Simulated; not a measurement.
# The g tensor of FeCu2GeS4 (Briartite), calculated

What g values does FeCu2GeS4 (Briartite) have, along which axes, and how far do they hang on the level of theory?

Program: an electronic-structure code. Level of theory: DFT, PBE+U, plane-wave PAW, PAW set soft_2, collinear spin, scalar-relativistic. Results are calculated unless marked as measured.

## 1. The starting structure

The structure is tetragonal, space group I-42m (No. 121). Conventional cell: a = 5.325 Å, b = 5.325 Å, c = 10.510 Å, α = 90.00°, β = 90.00°, γ = 90.00°. Ge has 4 S at 2.24 Å nearest. Nearest to Cu lie 4 S at 2.30 Å. Fe has 4 S at 2.35 Å nearest. S has 1 Ge at 2.24 Å and 2 Cu at 2.30 Å and 1 Fe at 2.35 Å nearest. Farther neighbours and most contacts between anions are not listed.

The structure is an entry of the Crystallography Open Database.

The primitive cell that is run holds one Fe ion, whose images are parallel to it.

## 2. Spin density and spin-orbit coupling

One collinear run gives the spin density, also at the nuclei; a second pass then couples the two spin channels by spin-orbit coupling for several directions of the moment, which gives orbital moments and direction energies. U = 4 eV on Fe is meant to offset the tendency of semilocal functionals to spread the spin.

input.yaml reads:

```yaml
crystal:
  lattice:
    - [-2.6625, 2.6625, 5.255]
    - [2.6625, -2.6625, 5.255]
    - [2.6625, 2.6625, -5.255]
  atoms:
    - { symbol: Ge, position: [0.5, 0.5, 0.0] }
    - { symbol: Cu, position: [0.25, 0.75, 0.5] }
    - { symbol: Cu, position: [0.75, 0.25, 0.5] }
    - { symbol: Fe, position: [0.0, 0.0, 0.0], spin: 4.0 }
    - { symbol: S, position: [0.3835, 0.8655, 0.0] }
    - { symbol: S, position: [0.6165, 0.6165, 0.482] }
    - { symbol: S, position: [0.8655, 0.3835, 0.0] }
    - { symbol: S, position: [0.1345, 0.1345, 0.518] }
magnetization:
  spin_polarized: true
kpoints:
  mp_grid: { grid: [5, 5, 5] }
scf:
  lower_state_search: "off"
  occupations: { method: fermi_dirac, width: 0.01 }
hamiltonian:
  xc: pbe
  hubbard: [{ species: Fe, l: d, u_eff: 4 }]
output:
  efg:
    contact_densities: true
    quadrupole_moments_barn: { Ge: -0.196, Cu: -0.22, S: -0.0694 }
  forces: true
  eigenstates:
    nscf_kmesh: { grid: [5, 5, 5] }
    top_band: c73
    magnetocrystalline_anisotropy:
      directions:
# [... lines on directions and stored grids left out ...]
```

Run with:

```bash
dft run input.yaml --threads 2 --pin off --max-ram 5120MiB --backend cpu --events-out ev --progress --plain --runs-dir out
```

Numbers of over 12 decimals in the logs are rounded to 6 here.

The program printed:

```text
[...]
Engine: dft, x86_64-unknown-linux-gnu
Pseudopotentials: kind: paw
Pseudopotential: Ge, paw, valence charge 14, recommended cutoff 420 eV (normal), Ge.paw
Pseudopotential: Cu, paw, valence charge 19, recommended cutoff 420 eV (normal), Cu.paw
Pseudopotential: Fe, paw, valence charge 16, recommended cutoff 420 eV (normal), Fe.paw
Pseudopotential: S, paw, valence charge 6, recommended cutoff 420 eV (normal), S.paw
Functional definition: PBE
  parameter kappa = 0.804
  parameter beta = 0.066725
  exchange = pbe_x(kappa = kappa, mu = beta*pi^2/3)
  correlation = pbe_c(beta = beta)
Crystal: 8 atoms, lattice volume = 149.009 Å³
Basis set: ecut = 420 eV, 2897 PW (Γ), exchange–correlation on 90×90×90 points (8 copies of the dense FFT grid, shifted against one another)
Bands: 58, of which v1, the nominal top of the filled ones, is band 46 counted from 1 (45 counted from 0)
Symmetry: 8 space group operations
Space group: I-42m (ITA 121), of the structure as read, at distance tolerance 5.3e-5 Å
Magnetic group: BNS 121.327 (UNI 987), of the structure as read, at distance tolerance 5.3e-5 Å
k-points: 18 of 125 (time reversal used)
Non-local potential: Ge, projectors of the file, l = 0: 2, l = 1: 2, l = 2: 3, l = 3: 1
Non-local potential: Cu, projectors of the file, l = 0: 3, l = 1: 2, l = 2: 3, l = 3: 1
Non-local potential: Fe, projectors of the file, l = 0: 3, l = 1: 2, l = 2: 3, l = 3: 1
Non-local potential: S, projectors of the file, l = 0: 2, l = 1: 2, l = 2: 2
PAW form: soft (Blöchl's): semilocal exchange-correlation on the pseudo side does not see the compensation charge
PAW one-centre angular grid: Ge, 590 points (default); XC on 64 Gauss nodes
PAW one-centre angular grid: Cu, 590 points (default); XC on 64 Gauss nodes
PAW one-centre angular grid: Fe, 590 points (default); XC on 64 Gauss nodes
PAW one-centre angular grid: S, 110 points (default); XC on 64 Gauss nodes
Initial density: superposition of atomic densities (chi_scale 0.1, normalization cell, long waves kept (reshape's long-wave potential 0.03 eV rms))
Starting moments: Σ|m| = 4 μB on 1 of 8 sites
Initial wavefunctions: pseudopotential atomic-orbital guess
Functional: x = pbe(κ = 0.804, μ = 0.219515), c = pbe(β = 0.066725)
SCF iter   1: F=—  HF=-25651.254170 eV  |F-HF|=—  |Δ(HF+E_count)|=         —  Δρ=3.07e-1 (↑1.92e-1 ↓3.07e-1)  dr2=3.39e2  dr2_m=1.68e1  M=0.168 μB ∫|m|=0.481 μB  β_m=0.30  ethr=3.10e-3  ⟨swp⟩=6.1  Hψ=7881  notcnv=0  defer=2
preconditioner: auto → Kerker (q_TF=auto, 2.518 Å⁻¹)  [metal: Δε(μ)=0.009 eV  Ē_g=11.536 eV  σ=0.010 eV  W_gap=0.22  n_scr=36 (ndim 8)  ℏωp=25.1 eV  f_vac=0.000  D(μ)=8.73/eV (n_scr^D=92)]
spin=Collinear: Kerker preconditioning applied to the charge; magnetization (m = ρ↑ − ρ↓) channel mixes plain (no charge-response kernel on spin).
SCF iter   2: F=—  HF=-25653.783162 eV  |F-HF|=—  |Δ(HF+E_count)|=    2.53e0  Δρ=1.37e-1 (↑1.37e-1 ↓1.36e-1)  dr2=7.41e1  dr2_m=1.23e-1  M=4.202 μB ∫|m|=4.869 μB  β_m=0.30  ethr=3.10e-3  ⟨swp⟩=4.5  Hψ=6668  notcnv=0  defer=141
SCF iter   3: F=—  HF=-25636.431929 eV  |F-HF|=—  |Δ(HF+E_count)|=    1.74e1  Δρ=6.54e-2 (↑5.36e-2 ↓6.54e-2)  dr2=1.47e1  dr2_m=1.50e-1  M=4.016 μB ∫|m|=4.615 μB  β_m=0.30  ethr=3.10e-3  ⟨swp⟩=3.2  Hψ=5023  notcnv=0  defer=217
SCF iter   4: F=—  HF=-25635.107491 eV  |F-HF|=—  |Δ(HF+E_count)|=    1.32e0  Δρ=7.29e-2 (↑2.06e-2 ↓7.29e-2)  dr2=1.27e1  dr2_m=1.29e0  M=3.553 μB ∫|m|=3.609 μB  β_m=0.30  ethr=3.10e-3  ⟨swp⟩=3.2  Hψ=4514  notcnv=0  defer=226
SCF iter   5: F=—  HF=-25634.702536 eV  |F-HF|=—  |Δ(HF+E_count)|=   4.05e-1  Δρ=2.08e-2 (↑1.40e-2 ↓2.08e-2)  dr2=7.50e-1  dr2_m=1.62e-1  M=4.000 μB ∫|m|=4.105 μB  β_m=0.30  ethr=3.10e-3  ⟨swp⟩=2.7  Hψ=3766  notcnv=0  defer=196
SCF iter   6: F=—  HF=-25635.526212 eV  |F-HF|=—  |Δ(HF+E_count)|=   8.24e-1  Δρ=2.71e-2 (↑2.56e-2 ↓2.71e-2)  dr2=3.81e0  dr2_m=6.23e-2  M=4.000 μB ∫|m|=4.196 μB  β_m=0.30  ethr=8.15e-4  ⟨swp⟩=3.1  Hψ=4409  notcnv=0  defer=214
SCF iter   7: F=—  HF=-25635.193689 eV  |F-HF|=—  |Δ(HF+E_count)|=   3.33e-1  Δρ=1.22e-2 (↑1.18e-2 ↓1.22e-2)  dr2=6.54e-1  dr2_m=6.34e-2  M=4.000 μB ∫|m|=4.091 μB  β_m=0.30  ethr=8.15e-4  ⟨swp⟩=2.4  Hψ=3886  notcnv=0  defer=231
SCF iter   8: F=—  HF=-25635.265732 eV  |F-HF|=—  |Δ(HF+E_count)|=   7.20e-2  Δρ=9.33e-3 (↑9.33e-3 ↓7.98e-3)  dr2=3.26e-1  dr2_m=4.10e-2  M=4.000 μB ∫|m|=4.074 μB  β_m=0.30  ethr=7.11e-4  ⟨swp⟩=2.0  Hψ=2393  notcnv=0  defer=231
Mixer restart at iter 8: flushing history
spin-set hold released at iteration 8 (the charge has settled, or the pull on large starting moments outlasts its swing): the magnetisation degrees of freedom join the quasi-Newton model from the next iteration; the mixer history was flushed
SCF iter   9: F=—  HF=-25635.293112 eV  |F-HF|=—  |Δ(HF+E_count)|=   2.74e-2  Δρ=5.96e-3 (↑4.72e-3 ↓5.96e-3)  dr2=2.72e-2  dr2_m=2.91e-2  M=4.000 μB ∫|m|=4.058 μB  β_m=0.36  ethr=3.54e-4  ⟨swp⟩=2.4  Hψ=2805  notcnv=0  defer=231
SCF iter  10: F=—  HF=-25635.340192 eV  |F-HF|=—  |Δ(HF+E_count)|=   4.71e-2  Δρ=3.93e-3 (↑3.06e-3 ↓3.93e-3)  dr2=1.70e-2  dr2_m=1.48e-2  M=4.000 μB ∫|m|=4.053 μB  β_m=0.37  ethr=2.96e-5  ⟨swp⟩=2.0  Hψ=3057  notcnv=0  defer=231
SCF iter  11: F=—  HF=-25635.377621 eV  |F-HF|=—  |Δ(HF+E_count)|=   3.74e-2  Δρ=2.62e-3 (↑2.39e-3 ↓2.62e-3)  dr2=1.28e-2  dr2_m=3.52e-3  M=4.000 μB ∫|m|=4.049 μB  β_m=0.49  ethr=1.85e-5  ⟨swp⟩=2.7  Hψ=3492  notcnv=0  defer=231
SCF iter  12: F=—  HF=-25635.384773 eV  |F-HF|=—  |Δ(HF+E_count)|=   7.15e-3  Δρ=9.00e-4 (↑5.01e-4 ↓9.00e-4)  dr2=1.78e-3  dr2_m=1.68e-4  M=4.000 μB ∫|m|=4.045 μB  β_m=0.72  ethr=1.39e-5  ⟨swp⟩=2.5  Hψ=3024  notcnv=0  defer=227
SCF iter  13: F=—  HF=-25635.385117 eV  |F-HF|=—  |Δ(HF+E_count)|=   3.43e-4  Δρ=2.76e-4 (↑2.01e-4 ↓2.76e-4)  dr2=2.71e-4  dr2_m=3.13e-5  M=4.000 μB ∫|m|=4.044 μB  β_m=0.83  ethr=1.94e-6  ⟨swp⟩=2.1  Hψ=3040  notcnv=0  defer=227
SCF iter  14: F=—  HF=-25635.385239 eV  |F-HF|=—  |Δ(HF+E_count)|=   1.23e-4  Δρ=1.77e-4 (↑1.60e-4 ↓1.77e-4)  dr2=1.56e-4  dr2_m=4.48e-7  M=4.000 μB ∫|m|=4.044 μB  β_m=0.92  ethr=2.94e-7  ⟨swp⟩=2.1  Hψ=2762  notcnv=0  defer=227
SCF iter  15: F=—  HF=-25635.385248 eV  |F-HF|=—  |Δ(HF+E_count)|=   8.27e-6  Δρ=6.07e-5 (↑3.19e-5 ↓6.07e-5)  dr2=1.25e-5  dr2_m=7.02e-7  M=4.000 μB ∫|m|=4.044 μB  β_m=0.90  ethr=1.70e-7  ⟨swp⟩=2.0  Hψ=3085  notcnv=0  defer=227
SCF iter  16: F=—  HF=-25635.385291 eV  |F-HF|=—  |Δ(HF+E_count)|=   4.36e-5  Δρ=3.81e-5 (↑2.74e-5 ↓3.81e-5)  dr2=5.33e-6  dr2_m=1.44e-7  M=4.000 μB ∫|m|=4.044 μB  β_m=0.91  ethr=1.35e-8  ⟨swp⟩=2.1  Hψ=2845  notcnv=0  defer=227
SCF iter  17: F=—  HF=-25635.385292 eV  |F-HF|=—  |Δ(HF+E_count)|=   3.23e-7  Δρ=1.02e-5 (↑1.02e-5 ↓8.16e-6)  dr2=9.89e-7  dr2_m=1.56e-8  M=4.000 μB ∫|m|=4.044 μB  β_m=0.95  ethr=5.79e-9  ⟨swp⟩=2.0  Hψ=2897  notcnv=0  defer=227
SCF iter  18: F=—  HF=-25635.385292 eV  |F-HF|=—  |Δ(HF+E_count)|=   2.82e-7  Δρ=1.28e-5 (↑8.58e-6 ↓1.28e-5)  dr2=5.83e-7  dr2_m=1.01e-8  M=4.000 μB ∫|m|=4.044 μB  β_m=0.80  ethr=1.07e-9  ⟨swp⟩=2.0  Hψ=3139  notcnv=0  defer=227
SCF iter  19: F=-25635.385292 eV  HF=-25635.385292 eV  |F-HF|=2.61e-8  |Δ(HF+E_count)|=   8.74e-8  Δρ=2.97e-6 (↑2.90e-6 ↓2.97e-6)  dr2=5.78e-8  dr2_m=1.40e-10  M=4.000 μB ∫|m|=4.044 μB  ethr=1.09e-10  ⟨swp⟩=13.1  Hψ=14992  notcnv=0
SCF 1 converged in 19 iterations: F = -25635.385292 eV  dr2 = 5.78e-8
  greatest PAW one-centre occupation: 1.004 electrons in one spin orbital (limit 2), on the Fe atom at site 3 (counted from 0), in its partial waves of l = 1
NSCF: frozen V_eff on 18 k-points
Magnetocrystalline anisotropy: 0 of 18 k-points coupled
Magnetocrystalline anisotropy: 18 of 18 k-points coupled
SCF converged after 19 iterations
Magnetization: 4.0000 μB (48.0000 up, 44.0000 down)
Absolute magnetization: 4.0442 μB (∫|ρ↑−ρ↓|, with the PAW one-centre terms)
Spin contamination: 0.0208 ħ² per cell (⟨S²⟩ above its minimum at these occupations)
Per-site moments (μB) at R_I (Å): [(0.00695591, 0.922932), (0.052307, 0.948644), (0.052307, 0.948644), (3.339325, 0.968840), (0.034366, 0.922932), (0.034366, 0.922932), (0.034366, 0.922932), (0.034366, 0.922932)]
Free energy (F): -25635.385292 eV
Harris-Foulkes:  -25635.385292 eV  (|F-HF|=2.61e-8)
Internal energy: -25635.385292 eV  (E = F + TS)
E sigma→0 (E₀):  -25635.385292 eV
Fermi energy:    8.994411 eV
[...]
--- Forces (eV/Å), atoms counted from 1 ---
  atom   1  Ge    -0.00000000     0.00000000     0.00000000
  atom   2  Cu    -0.00000000     0.00000000     0.00000000
  atom   3  Cu    -0.00000000    -0.00000000     0.00000000
  atom   4  Fe    -0.00000000    -0.00000000     0.00000000
  atom   5  S      0.08204900    -0.08204900     0.47601510
  atom   6  S      0.08204900     0.08204900    -0.47601510
  atom   7  S     -0.08204900     0.08204900     0.47601510
  atom   8  S     -0.08204900    -0.08204900    -0.47601510
  max |Σ_I F_I| component: 4.16e-17 eV/Å
--- PAW observables at the nuclei: V_zz in 10²¹ V/m², potentials from the cell's mean, atoms counted from 1 ---
[...]
atom   3  Cu V_zz =    -1.195382   η = 0.0000   by run symmetry: allowed   C_q = +6.3589 MHz
            electrostatic potential = -3755.237462 V   contact ρ = 147549.712215 e/Å³   contact ρ_s (e/Å³): all electrons +0.404645, valence +0.546883
  atom   4  Fe V_zz =   -14.810193   η = 0.0000   by run symmetry: allowed
            electrostatic potential = -3202.449552 V   contact ρ = 100566.925571 e/Å³   contact ρ_s (e/Å³): all electrons -2.204995, valence +5.809441
  atom   5  S  V_zz =   +12.165365   η = 0.0703   by run symmetry: allowed   C_q = -20.4145 MHz
            electrostatic potential = -1633.542450 V   contact ρ = 19766.058675 e/Å³   contact ρ_s (e/Å³): all electrons +0.526807, valence +0.531261
  atom   6  S  V_zz =   +12.165365   η = 0.0703   by run symmetry: allowed   C_q = -20.4145 MHz
            electrostatic potential = -1633.542450 V   contact ρ = 19766.058675 e/Å³   contact ρ_s (e/Å³): all electrons +0.526807, valence +0.531261
  atom   7  S  V_zz =   +12.165365   η = 0.0703   by run symmetry: allowed   C_q = -20.4145 MHz
            electrostatic potential = -1633.542450 V   contact ρ = 19766.058675 e/Å³   contact ρ_s (e/Å³): all electrons +0.526807, valence +0.531261
  atom   8  S  V_zz =   +12.165365   η = 0.0703   by run symmetry: allowed   C_q = -20.4145 MHz
            electrostatic potential = -1633.542450 V   contact ρ = 19766.058675 e/Å³   contact ρ_s (e/Å³): all electrons +0.526807, valence +0.531261
--- Band table (eV; the first three rows and the last of 36) ---
[...]
Occupation matrices written to <dir>
```

Wall time 2.6 min (2 threads of Intel Xeon Platinum 8259CL at 2.50GHz (Skylake/Cascade Lake), shared host); peak memory 1.1 GiB; 5.1 min of CPU time.

The cell carries 4.00 μB, S = 2 on each ion. Fe (atom 4) has 4 S at 2.35 Å round it and 3.34 μB in its sphere.

From the anisotropy table, summed over the spheres:

| direction | energy (meV) | orbital moment (μB) | on atom 4 (μB) |
| --- | --- | --- | --- |
| [1 0 0] | 0.0000 | 0.1125 | 0.1070 |
| [0 1 0] | 0.0000 | 0.1125 | 0.1070 |
| [0 0 1] | 1.8341 | 0.0216 | 0.0154 |
| [1 1 0] | -0.0002 | 0.1125 | 0.1070 |
| [1 0 1] | 0.9165 | 0.0671 | 0.0613 |
| [0 1 1] | 0.9165 | 0.0671 | 0.0613 |
| [1 1 1] | 0.6108 | 0.0822 | 0.0765 |

With g(n) = 2.0023 + L(n)/S, L and S summed over the cell's ions (S = 2), fitted to a symmetric tensor and averaged over the point group, the principal values are:

| g | axis x | axis y | axis z |
| --- | --- | --- | --- |
| 2.0131 | 0.00 | 0.00 | 1.00 |
| 2.0586 | 1.00 | 0.00 | 0.00 |
| 2.0586 | 0.00 | 1.00 | 0.00 |

The direction energies per ion, fitted to a tensor and divided by S(S − 1/2), give D = +4.93 cm⁻¹ (+148 GHz).

Isotropic hyperfine couplings from the spin density at the nuclei:

| atom | nucleus | atoms with this value | A_iso (MHz) |
| --- | --- | --- | --- |
| 2 | ⁶³Cu | 2 | 17.8 |
| 4 | ⁵⁷Fe | 1 | -11.8 |
| 5 | ³³S | 4 | 6.7 |
| 1 | ⁷³Ge | 1 | -0.8 |

The ion's own value rests on core polarisation and comes out too small in this program at this level.

## 3. Levels and settings side by side

No level is known beforehand to be right for these quantities, so U, numerical settings and the datasets are varied. Also left out: LDA, where the gap closes (under 0.06 eV), so that a single-ion reading fails.

Times are on 2 threads of Intel Xeon Platinum 8259CL at 2.50GHz (Skylake/Cascade Lake), shared host.

| run | mesh | time | moment (μB) | g₁ | g₂ | g₃ | D (MHz) | A_iso ⁵⁷Fe (MHz) | A_iso ⁶³Cu (MHz) |
| --- | --- | --- | --- | --- | --- | --- | --- | --- | --- |
| PBE+U Fe 4 eV | 5×5×5 | 2.6 min | 4.00 | 2.0131 | 2.0586 | 2.0586 | 1.5e5 | -11.8 | 17.8 |
| PBE | 5×5×5 | 2.7 min | 4.00 | 2.0218 | 2.0527 | 2.0527 | 1.4e5 | -12.2 | 23.9 |
| PBE+U Fe 2 eV | 5×5×5 | 2.6 min | 4.00 | 2.0178 | 2.0565 | 2.0565 | 1.4e5 | -12.1 | 20.4 |
| PBE+U Fe 4 eV, finer mesh | 7×7×7 | 4.2 min | 4.00 | 2.0131 | 2.0586 | 2.0586 | 1.5e5 | -11.8 | 17.9 |
| PBE+U Fe 4 eV, JTH datasets | 5×5×5 | 5.5 min | 4.00 | 2.0122 | 2.0565 | 2.0565 | 1.5e5 | -11.3 | 17.8 |

## 4. A run with a fault

One setting is now spoilt on purpose, to see whether the program objects and how far the results move.

Changes to input.yaml since step 2:

```diff
@@ -9,3 +9,3 @@
     - { symbol: Cu, position: [0.75, 0.25, 0.5] }
-    - { symbol: Fe, position: [0.0, 0.0, 0.0], spin: 4.0 }
+    - { symbol: Fe, position: [0.0, 0.0, 0.0] }
     - { symbol: S, position: [0.3835, 0.8655, 0.0] }
@@ -14,4 +14,2 @@
     - { symbol: S, position: [0.1345, 0.1345, 0.518] }
-magnetization:
-  spin_polarized: true
 kpoints:
```

The program printed:

```text
Error: output.eigenstates.magnetocrystalline_anisotropy without magnetization.spin_polarized: true — the anisotropy couples the two spin channels of a collinear magnet, and this run has not two; drop magnetocrystalline_anisotropy, or run it on two channels (magnetization.spin_polarized: true, without noncollinear)
```

The job ended after 0.03 s (2 threads; peak memory 0.044 GiB).

The program refused the input. The fault: without spin polarisation there is no moment, so no g shift or coupling. The fix: switch spin polarisation on, with start moments on the magnetic atoms.

## 5. Results

```
spin                : S = 2 on Fe, 4 S at 2.35 Å
g                   : ⊥ 2.0586, ∥ 2.0131
D                   : +4.93 cm⁻¹ (+148 GHz)
A_iso on Cu, atom 2 : 17.8 MHz (⁶³Cu)
A_iso on Fe, atom 4 : -11.8 MHz (⁵⁷Fe)
A_iso on S, atom 5  : 6.7 MHz (³³S)
A_iso on Ge, atom 1 : -0.8 MHz (⁷³Ge), unsettled: -0.9 to 7.6 over the runs
```

As a paramagnet of local spins, FeCu2GeS4 (Briartite) has S = 2 on each ion and g = ⊥ 2.0586, ∥ 2.0131, with D = +4.93 cm⁻¹ (+148 GHz) (PBE+U Fe 4 eV); the run puts the contact coupling on Fe at -12 MHz. The shift is positive: in a shell more than half full the orbital moment adds to the spin. D > 0: the spin prefers the plane across the main axis. The mean g shift is +0.040 at U = 0 eV, +0.041 at U = 2 eV and +0.041 at U = 4 eV. The run with finer mesh moves g by less than 0.0001. Over the levels the principal g values move by up to 0.0087. Other datasets (JTH, at their own cutoff of 1350 eV) move it by 0.0021. Over the levels whose D holds up it spans +4.57 cm⁻¹ (+137 GHz) to +4.93 cm⁻¹ (+148 GHz). Orbital moments are counted in the atomic spheres alone. The contact coupling of a d ion comes from core polarisation, which the runs underestimate, at times by more than half, by the functional and perhaps by the program's treatment of the core; the orbital part of the hyperfine coupling isn't included. The parallel pattern is a device, not a claim about the crystal's order. In it the couplings also hold the fields sent by neighbouring ions, which cancel in part in other patterns, so they aren't those of a dilute ion. In a concentrated magnet the direction energies also hold anisotropic exchange.

[Logs are printed without paths, hosts, clocks, repeated set-up lines and the standing remarks that a program may print on its own settings, such as how far it seeks lower states.]

[Hosts, paths, dates, database ids (printed as entryN), source tags and the programs' standing remarks are cut or masked in the printed files.]

[A later check with an all-electron program, on Mn²⁺ in one crystal, gave about the same coupling, so for Mn the shortfall against experiment is probably not the program's treatment of the core; other ions were not checked so.]
